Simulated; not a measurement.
# Starting-point dependence of the GW gap of RbCaH3 (Pm-3m)

One-shot GW is not self-consistent; how far does the start matter for RbCaH3 (Pm-3m)?

Main program and level: unnamed code; G0W0 on several functionals, plane waves, PAW.

Report form: the programs' logs are mostly left out.

In doubt: masses and optical values from hybrid runs of this build are listed as unsure (step 4), which bears on the screening that GW takes from such a start.

## Step 1: The starting structure

The structure is cubic, space group Pm-3m (No. 221). Conventional cell: a = 4.547 Å, b = 4.547 Å, c = 4.547 Å, α = 90.00°, β = 90.00°, γ = 90.00°. Rb has 12 H at 3.22 Å nearest. Nearest to Ca lie 6 H at 2.27 Å. H has 2 Ca at 2.27 Å and 8 H at 3.22 Å and 4 Rb at 3.22 Å nearest. Farther neighbours are not listed.

The cell and positions come from the Crystallography Open Database and are kept as given unless a step says otherwise. The default PAW set here is soft_2. Its files were made with PBE.

## Step 2: G0W0 on LDA

Now the one-shot GW correction: screening in the RPA, then the self-energy of the levels asked for.

This step: G0W0 on LDA, plane waves, PAW.

The input, input.yaml:

```yaml
crystal:
  lattice:
    - [4.547, 0.0, 0.0]
    - [0.0, 4.547, 0.0]
    - [0.0, 0.0, 4.547]
  atoms:
    - { symbol: Rb, position: [0.0, 0.0, 0.0] }
    - { symbol: Ca, position: [0.5, 0.5, 0.5] }
    - { symbol: H, position: [0.0, 0.5, 0.5] }
    - { symbol: H, position: [0.5, 0.0, 0.5] }
    - { symbol: H, position: [0.5, 0.5, 0.0] }
kpoints:
  mp_grid: { grid: [4, 4, 4] }
hamiltonian:
  xc: lda
scf:
  occupations: { method: fixed }
gw:
  n_empty_bands: 603
  ecut_chi: 200.0
  qp_bands: [v2, c2]
  qp_kpoints: band_edges
  screening: { model: contour_deformation }
```

On the command line:

```console
> dft run input.yaml --threads 3 --pin off --max-ram 64512MiB --backend cuda --events-out ev --progress --plain --runs-dir out --devices 1 --max-vram 24GiB  # rebuilt from the run's record
```

Wall time 13 s (1 × NVIDIA H100 80GB HBM3 (shared by 3 runs) with 3 threads of AMD EPYC 7R13 (Zen 3), shared host); peak memory 1.9 GiB.

Numbers from this step:

```yaml
bands_summed: 614
rpa_eps_infinity_on_this_mesh_eigenvalues: 3.124, 3.124, 3.124
plane_waves_in_the_screening_matrix: 619
q_points_in_the_mesh: 64
g0w0_gap_on_the_mesh: 5.539 eV
k_of_the_valence_top: 0, 0, -0.5
k_of_the_conduction_bottom: 0, -0.5, -0.5
starting_gap_on_the_mesh: 2.933 eV
z_at_the_valence_top: 0.7472
z_at_the_conduction_bottom: 0.8097
least_direct_g0w0_gap_on_the_computed_points: 5.589 eV
```

The gap on the mesh goes from 2.93 eV to 5.54 eV, a correction of +2.61 eV, though a band edge has moved to another state.

## Step 3: G0W0 on PBE

The same correction from a different start measures what one shot leaves open.

This step: G0W0 on PBE, plane waves, PAW.

input.yaml: that of step 2 with these lines changed.

```diff
@@ -14,3 +14,3 @@
 hamiltonian:
-  xc: lda
+  xc: pbe
 scf:
```

Elapsed: 18 s, on 1 × NVIDIA H100 80GB HBM3 (shared by 3 runs) with 3 threads; peak memory 1.9 GiB; 25 s of CPU time.

Numbers from this step:

```
bands summed                                 : 614
RPA ε∞ on this mesh (eigenvalues)            : 2.876, 2.876, 2.876
plane waves in the screening matrix          : 619
q-points in the mesh                         : 64
G0W0 gap on the mesh                         : 5.738 eV
k of the valence top                         : 0, 0, -0.5
k of the conduction bottom                   : 0, -0.5, -0.5
starting gap on the mesh                     : 3.281 eV
Z at the valence top                         : 0.7553
Z at the conduction bottom                   : 0.8184
least direct G0W0 gap on the computed points : 5.789 eV
```

Against the run with 4×4×4 mesh, 603 empty bands, screening to 200 eV on LDA, the gap moves by +0.20 eV, while the start moved by +0.35 eV.

## Step 4: G0W0 on HSE06

This step: G0W0 on HSE06, plane waves, PAW.

input.yaml: that of step 3 with these lines changed.

```diff
@@ -14,3 +14,3 @@
 hamiltonian:
-  xc: pbe
+  xc: hse06
 scf:
```

It took 32 s on 1 × NVIDIA H100 80GB HBM3 (shared by 3 runs) with 3 threads; peak memory 2 GiB.

This step gave:

```yaml
bands_summed: 614
rpa_eps_infinity_on_this_mesh_eigenvalues: 2.495, 2.495, 2.495
plane_waves_in_the_screening_matrix: 619
g0w0_gap_on_the_mesh: 6.370 eV
k_of_the_valence_top: 0, 0, -0.5
k_of_the_conduction_bottom: 0, -0.5, -0.5
starting_gap_on_the_mesh: 4.466 eV
least_direct_g0w0_gap_on_the_computed_points: 6.414 eV
```

Against the run with 4×4×4 mesh, 603 empty bands, screening to 200 eV on PBE, the gap moves by +0.63 eV, while the start moved by +1.19 eV.

## Step 5: Side by side

All on the 4×4×4 mesh with 603 empty bands and screening to 200 eV. Times are wall times on 1 × NVIDIA H100 80GB HBM3 (shared by 3 runs) with 3 threads of AMD EPYC 7R13 (Zen 3), shared host, good to a factor of about two.

| start | starting gap (eV) | shift (eV) | G0W0 gap (eV) | RPA ε∞ (harmonic mean) | Z (valence, conduction) | time |
| --- | --- | --- | --- | --- | --- | --- |
| LDA | 2.93 | +2.61 | 5.54 | 3.12 | 0.75, 0.81 | 13 s |
| PBE | 3.28 | +2.46 | 5.74 | 2.88 | 0.76, 0.82 | 18 s |
| HSE06 | 4.47 | +1.90 | 6.37 | 2.50 | 0.79, 0.85 | 32 s |

How the two edges are built up, in eV (the quasiparticle level is the starting level plus Σx plus Σc less Vxc):

| run | edge | start | Σx | Σc | Vxc | Z | QP |
| --- | --- | --- | --- | --- | --- | --- | --- |
| LDA | valence top | 1.70 | -14.42 | 1.98 | -11.05 | 0.75 | 0.31 |
| LDA | conduction bottom | 4.75 | -4.32 | -3.74 | -9.16 | 0.81 | 5.85 |
| PBE | valence top | 1.87 | -14.72 | 2.02 | -11.20 | 0.76 | 0.37 |
| PBE | conduction bottom | 5.27 | -4.26 | -3.59 | -8.70 | 0.82 | 6.11 |
| HSE06 | valence top | 1.14 | -14.70 | 1.68 | -11.80 | 0.79 | -0.07 |
| HSE06 | conduction bottom | 5.66 | -3.95 | -3.26 | -7.84 | 0.85 | 6.30 |

For a hybrid start, Vxc holds its share of exact exchange. Where G0W0 reorders the edges (LDA, PBE and HSE06), the two states listed lie further apart at the start than the starting gap.

## Step 6: Outcome

| Property | Result |
| --- | --- |
| G0W0@LDA | 5.54 eV (start 2.93 eV) |
| G0W0@PBE | 5.74 eV (start 3.28 eV) |
| G0W0@HSE06 | 6.37 eV (start 4.47 eV) |
| known limits | not at the basis limit; no spin-orbit coupling |

What this shows: The starting gaps span 1.53 eV and the G0W0 gaps 0.83 eV. Between LDA and HSE06, 0.83 eV of the 1.53 eV survives, 54 %. HSE06 screens less than LDA (ε∞ 2.50 against 3.12). Of the 0.83 eV by which its G0W0 gap is higher, the correlation part gives +0.78 eV, and exchange with the one-particle terms, which follow the orbitals, +0.06 eV. The smallest correction, +1.90 eV, is on HSE06, the start nearest to reproducing itself. Bands and cutoff are finite, so the gap is not at the basis limit. The miss can reach some tenths of an eV and take either sign; the mesh is an error of its own. This is the ideal cubic cell; many perovskites, halides above all, are cubic only on average, and local tilts or off-centring can widen the gap. The many-body steps are scalar-relativistic: spin-orbit coupling is not in them.

[Paths, hosts, dates, memory and timing lines, banners, echoed tables and standing remarks are left out of the program output.]

[Logs are printed without paths, hosts, clocks, repeated set-up lines and the standing remarks that a program may print on its own settings, such as how far it seeks lower states.]

[Runs of the session that timed out or met a known fault of the program may be left out.]

[Cells called generated may have been cut or substituted from an entry of the Crystallography Open Database or the Materials Project.]

[Hosts, paths, dates, database ids (printed as entryN), source tags and the programs' standing remarks are cut or masked in the printed files.]
